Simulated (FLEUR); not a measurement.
# TbSF: which magnetic order is lowest, part 3 of 3

A self-consistent run ends on one state, which hangs on the start. Several orders of TbSF are started in FLEUR and their energies compared.

FLEUR MaX-R8.1; PBE with U = 6 eV on Tb f; all-electron FLAPW, Dirac cores, scalar-relativistic bands.

So far, largest spin moment in the muffin-tin sphere (μB): step 2 (order 1, typed as ferro ++) 6.02; step 3 (run 2 (antiferro +-)) 6.02.

### 5. Spin–orbit coupling, moments along [001]

Level of this step: PBE with U = 6 eV on Tb f; all-electron FLAPW, Dirac cores, scalar-relativistic bands with spin-orbit coupling (FLEUR).

Spin–orbit coupling ties the spins to the lattice and lets orbital moments form.

A new self-consistent run of the start ferro ++, with the moments along z. Here n_mmp_mat seeds f states of whole m by Hund's three rules.

inp.xml reads:

```
<?xml version="1.0" encoding="UTF-8" standalone="no"?>
<fleurInput fleurInputVersion="0.39">
   <comment>
      TbSF
   </comment>
   <calculationSetup>
      <cutoffs Kmax="3.66" Gmax="11.0" GmaxXC="11.0" numbands="184"/>
      <scfLoop itmax="130" minDistance="0.0001" maxIterBroyd="15" imix="Anderson" alpha="0.05" precondParam="0.0" spinf="2.0" sdNocoIR="T"/>
      <coreElectrons ctail="T" frcor="F" kcrel="0" coretail_lmax="0"/>
      <xcFunctional name="pbe" relativisticCorrections="F"/>
      <magnetism jspins="2"/>
      <soc l_soc="T" theta="0.0" phi="0.0" spav="F"/>
      <expertModes spex="0" secvar="F"/>
      <geometryOptimization l_f="F" forcealpha="1.0" forcemix="BFGS" epsdisp="0.00001" epsforce="0.00001"/>
      <ldaU l_linMix="F" mixParam="0.05" spinf="1.0"/>
   </calculationSetup>
   <cell>
      <bzIntegration valenceElectrons="64.0" mode="hist" fermiSmearingEnergy="0.00293995">
         <kPointListSelection listName="default-1"/>
         <xi:include xmlns:xi="http://www.w3.org/2001/XInclude" href="kpts.xml"> </xi:include>
      </bzIntegration>
      <xi:include xmlns:xi="http://www.w3.org/2001/XInclude" href="sym.xml"> </xi:include>
      <bulkLattice scale="1.0">
         <bravaisMatrix>
            <row-1>    7.2002344799509199     0.0000000000000000     0.0000000000000000</row-1>
            <row-2>    0.0000000000000000     7.2002344799509199     0.0000000000000000</row-2>
            <row-3>    0.0000000000000000     0.0000000000000000    12.9230810756895576</row-3>
         </bravaisMatrix>
      </bulkLattice>
   </cell>
   <atomSpecies>
      <species name="Terbium (T6.002" element="Tb" atomicNumber="65">
         <mtSphere radius="2.8" gridPoints="925" logIncrement="0.014"/>
         <atomicCutoffs lmax="10" lnonsphr="8"/>
         <electronConfig flipSpins="F">
            <coreConfig>(1s1/2) (2s1/2) (2p1/2) (2p3/2) (3s1/2) (3p1/2) (3p3/2) (4s1/2) (3d3/2) (3d5/2) (4p1/2) (4p3/2) (4d3/2) (4d5/2)</coreConfig>
            <valenceConfig>(5s1/2) (5p1/2) (5p3/2) (6s1/2) (4f5/2) (4f7/2)</valenceConfig>
            <stateOccupation state="(4f5/2)" spinUp="3.0" spinDown="0.8571428571429"/>
            <stateOccupation state="(4f7/2)" spinUp="4.0" spinDown="1.1428571428571"/>
         </electronConfig>
         <energyParameters s="6" p="6" d="5" f="4"/>
         <ldaU l="3" U="6.0" J="0.0" l_amf="F"/>
         <lo type="SCLO" l="0" n="5" eDeriv="0"/>
         <lo type="SCLO" l="1" n="5" eDeriv="0"/>
      </species>
      <species name="Sulfur (S)" element="S" atomicNumber="16">
         <mtSphere radius="2.41" gridPoints="797" logIncrement="0.015"/>
         <atomicCutoffs lmax="10" lnonsphr="8"/>
         <electronConfig flipSpins="F">
            <coreConfig>(1s1/2) (2s1/2) (2p1/2) (2p3/2)</coreConfig>
            <valenceConfig>(3s1/2) (3p1/2) (3p3/2)</valenceConfig>
            <stateOccupation state="(3p1/2)" spinUp="0.666667" spinDown="0.666667"/>
            <stateOccupation state="(3p3/2)" spinUp="1.333333" spinDown="1.333333"/>
         </electronConfig>
         <energyParameters s="3" p="3" d="3" f="4"/>
      </species>
      <species name="Fluorine (F)" element="F" atomicNumber="9">
         <mtSphere radius="1.64" gridPoints="543" logIncrement="0.02"/>
         <atomicCutoffs lmax="6" lnonsphr="4"/>
         <electronConfig flipSpins="F">
            <coreConfig>(1s1/2)</coreConfig>
            <valenceConfig>(2s1/2) (2p1/2) (2p3/2)</valenceConfig>
            <stateOccupation state="(2p1/2)" spinUp="0.833333" spinDown="0.833333"/>
            <stateOccupation state="(2p3/2)" spinUp="1.666667" spinDown="1.666667"/>
         </electronConfig>
         <energyParameters s="2" p="2" d="3" f="4"/>
      </species>
   </atomSpecies>
   <atomGroups>
      <atomGroup species="Terbium (T6.002">
         <relPos label="                   1">1.000/4.000 -1.000/4.000 .2288700000</relPos>
         <relPos label="                   2">-1.000/4.000 1.000/4.000 -.2288700000</relPos>
         <force calculate="T" relaxXYZ="TTT"/>
      </atomGroup>
      <atomGroup species="Sulfur (S)">
         <relPos label="                   3">1.000/4.000 -1.000/4.000 -.3539000000</relPos>
         <relPos label="                   4">-1.000/4.000 1.000/4.000 .3539000000</relPos>
         <force calculate="T" relaxXYZ="TTT"/>
      </atomGroup>
      <atomGroup species="Fluorine (F)">
         <relPos label="                   5">-1.000/4.000 -1.000/4.000 .0000000000</relPos>
         <relPos label="                   6">1.000/4.000 1.000/4.000 .0000000000</relPos>
         <force calculate="T" relaxXYZ="TTT"/>
      </atomGroup>
   </atomGroups>
   <output dos="F" band="F" slice="F">
      <bandDOS minEnergy="-.5*Htr" maxEnergy="0.5*Htr" sigma="0.015" storeEVData="T"/>
      <plotting iplot="0" polar="F">
         <plot TwoD="T" vec1="  1.0  0.0  0.0" vec2="  0.0  1.0  0.0" vec3="  0.0  0.0  1.0" zero="  0.0  0.0  0.0" file="plot"/>
      </plotting>
      <moessbauerParams electricFieldGradient="F" isomerShift="F" coreHyperfine="F" valenceHyperfine="F"/>
   </output>
</fleurInput>
```

crystal.txt reads:

```
TbSF
&input film=F cartesian=F /
3.81020000000  0.00000000000  0.00000000000
0.00000000000  3.81020000000  0.00000000000
0.00000000000  0.00000000000  6.83860000000
1.8897261246
1.0 1.0 1.0

6
65 0.50000000000  0.00000000000  0.22887000000 : 6.002
65 0.00000000000  0.50000000000  0.77113000000 : 6.002
16 0.50000000000  0.00000000000  0.64610000000
16 0.00000000000  0.50000000000  0.35390000000
9 0.00000000000  0.00000000000  0.00000000000
9 0.50000000000  0.50000000000  0.00000000000

&soc 0.0000000 0.0000000 /
&kpt div1=6 div2=6 div3=6 gamma=T /
```

On the command line:

```sh
OMP_NUM_THREADS=1 inpgen -f crystal.txt > inpgen.log  # inp.xml is then edited as shown
OMP_NUM_THREADS=1 mpirun -n 4 fleur_MPI > fleur.log
```

The log of the run:

```text
[banner, memory and clock lines left out]
Welcome to FLEUR        (www.flapw.de)
      MaX-Release 8.1          (www.max-centre.eu)

 ========== k-point set info ==========
 Selected k-point list: default-1
 k-point list type: mesh
 6 x 6 x 6
 Number of k points: 44

 [... set-up left out ...]
 Iteration:     1   Distance:      32.53301228 me/bohr^3
 Iteration:     2   Distance:      28.26554084 me/bohr^3
 Iteration:     3   Distance:      27.49342953 me/bohr^3
 Iteration:     4   Distance:      24.10447198 me/bohr^3
 Iteration:     5   Distance:       8.34362837 me/bohr^3
 Iteration:     6   Distance:       3.84034025 me/bohr^3
 Iteration:     7   Distance:       2.98741727 me/bohr^3
 Iteration:     8   Distance:       1.21175605 me/bohr^3
 Iteration:     9   Distance:       0.56645231 me/bohr^3
 Iteration:    10   Distance:       0.38148871 me/bohr^3
 Iteration:    11   Distance:       0.17675991 me/bohr^3
 Iteration:    12   Distance:       0.18748762 me/bohr^3
 Iteration:    13   Distance:       0.23272499 me/bohr^3
 Iteration:    14   Distance:       0.18837999 me/bohr^3
[... lines left out ...]
 Iteration:    21   Distance:       0.00095350 me/bohr^3
 Iteration:    22   Distance:       0.00063856 me/bohr^3
 Iteration:    23   Distance:       0.00073284 me/bohr^3
 Iteration:    24   Distance:       0.00060151 me/bohr^3
 Iteration:    25   Distance:       0.00064374 me/bohr^3
 Iteration:    26   Distance:       0.00014665 me/bohr^3
 Iteration:    27   Distance:       0.00002689 me/bohr^3

 ********************************************************************
 Run finished successfully
 Stop message:
   all done
 ********************************************************************

--- out.xml (last complete iteration) ---
<iteration numberForCurrentRun="   27" overallNumber="   27">
         [... left out ...]
         <bandgap value="1.0644741281" units="eV"/>
         <sumValenceSingleParticleEnergies value="-10.7845710783" units="Htr"/>
         <FermiEnergy value="0.3090552874" units="Htr"/>
         [... left out ...]
         <magneticMomentsInMTSpheres units="muBohr">
            <globalMagMoment atomType="1" vec="0.00000   0.00000   6.00481"/>
            <globalMagMoment atomType="2" vec="0.00000   0.00000  -0.03185"/>
            <globalMagMoment atomType="3" vec="0.00000   0.00000  -0.01015"/>
         </magneticMomentsInMTSpheres>
         <orbitalMomentsInMTSpheres units="muBohr">
            <globalMagMoment atomType="1" vec="0.00000   0.00000   2.96348"/>
            <globalMagMoment atomType="2" vec="0.00000   0.00000  -0.00371"/>
            <globalMagMoment atomType="3" vec="0.00000   0.00000  -0.00008"/>
         </orbitalMomentsInMTSpheres>
         [... left out ...]
         <totalEnergy value="   -24436.8316141996" units="Htr">
            <sumOfEigenvalues value="   -14957.3102145570">
               <coreElectrons value="-14946.5256434786"/>
               <valenceElectrons value="-10.7845710783"/>
            </sumOfEigenvalues>
         [... left out ...]
            <freeEnergy value="-24436.8316149660"/>
            <extrapolationTo0K value="-24436.8316145828"/>
         </totalEnergy>
         [... left out ...]
         <ldaUDensityMatrixConvergence>
            <distance spin="1" distance="0.000000"/>
            <distance spin="2" distance="0.000000"/>
         </ldaUDensityMatrixConvergence>
         <densityConvergence units="me/bohr^3">
            <chargeDensity spin="1" distance="0.0000185815"/>
            <chargeDensity spin="2" distance="0.0000192617"/>
            <overallChargeDensity distance="0.0000268854"/>
            <spinDensity distance="0.0000266410"/>
         </densityConvergence>
      </iteration>
```

It took 7.3 min on 4 MPI ranks of Arm Neoverse V2, shared host; peak memory 0.74 GiB.

Spin moment in the muffin-tin sphere by atom:

| atom | spin moment in the muffin-tin sphere (μB) |
| --- | --- |
| Tb1 | 6.00 |
| Tb2 | 6.00 |
| S3 | -0.03 |
| S4 | -0.03 |
| F5 | -0.01 |
| F6 | -0.01 |

Read from the output:

* free energy: -664960.0637 eV
* program's band gap on this mesh (in a metal only a level spacing): 1.064 eV
* magnetization: 11.98 μB
* final state: ferromagnetic
* orbital moment along the spin: 2.963 μB

Orbital moment in the sphere, along the spin axis by atom:

| atom | orbital moment in the sphere, along the spin axis (μB) |
| --- | --- |
| Tb1 | 2.96 |
| Tb2 | 2.96 |
| S3 | 0.00 |
| S4 | 0.00 |
| F5 | 0.00 |
| F6 | 0.00 |

### 6. Summary of results

```yaml
lowest_state_found: ferromagnetic (typed ferro ++)
largest_site_spin_moment: 6.02 μB
next_finished_state: antiferromagnetic, 0.170 meV a seeded atom higher
orbital_moment_on_the_atom_of_largest_spin_along_its_spin_spin_orbit_run: 2.96 μB
spin_plus_orbital_moment: Tb 8.97 μB
```

**Reading.** The lowest state found is ferromagnetic, reached from the start ferro ++, with moments up to 6.02 μB. The two lowest states lie so close that the mesh, the functional or spin–orbit coupling could swap them. The orbital moment is parallel to the spin, as Hund's third rule has it for a shell over half filled. The f shell was seeded by Hund's rules, so the run need not end in the lowest state; crystal-field states that mix several m can carry less. This is the lowest of 2 finished starts, no proof of the ground state. Open f shells have many stationary orbital fillings, so the state need not be the lowest, and spin-only moments miss the orbital part.

[Logs and program files are shortened in this print: banners, set-up blocks, solver, clock and traceback lines can be left out without a mark of their own.]

[Logs are printed without paths, hosts, clocks, repeated set-up lines and the standing remarks that a program may print on its own settings, such as how far it seeks lower states.]

[Hosts, paths, dates, database ids (printed as entryN), source tags and the programs' standing remarks are cut or masked in the printed files.]

[Where a cell is said to come from a database of computed structures, the database is the Materials Project.]
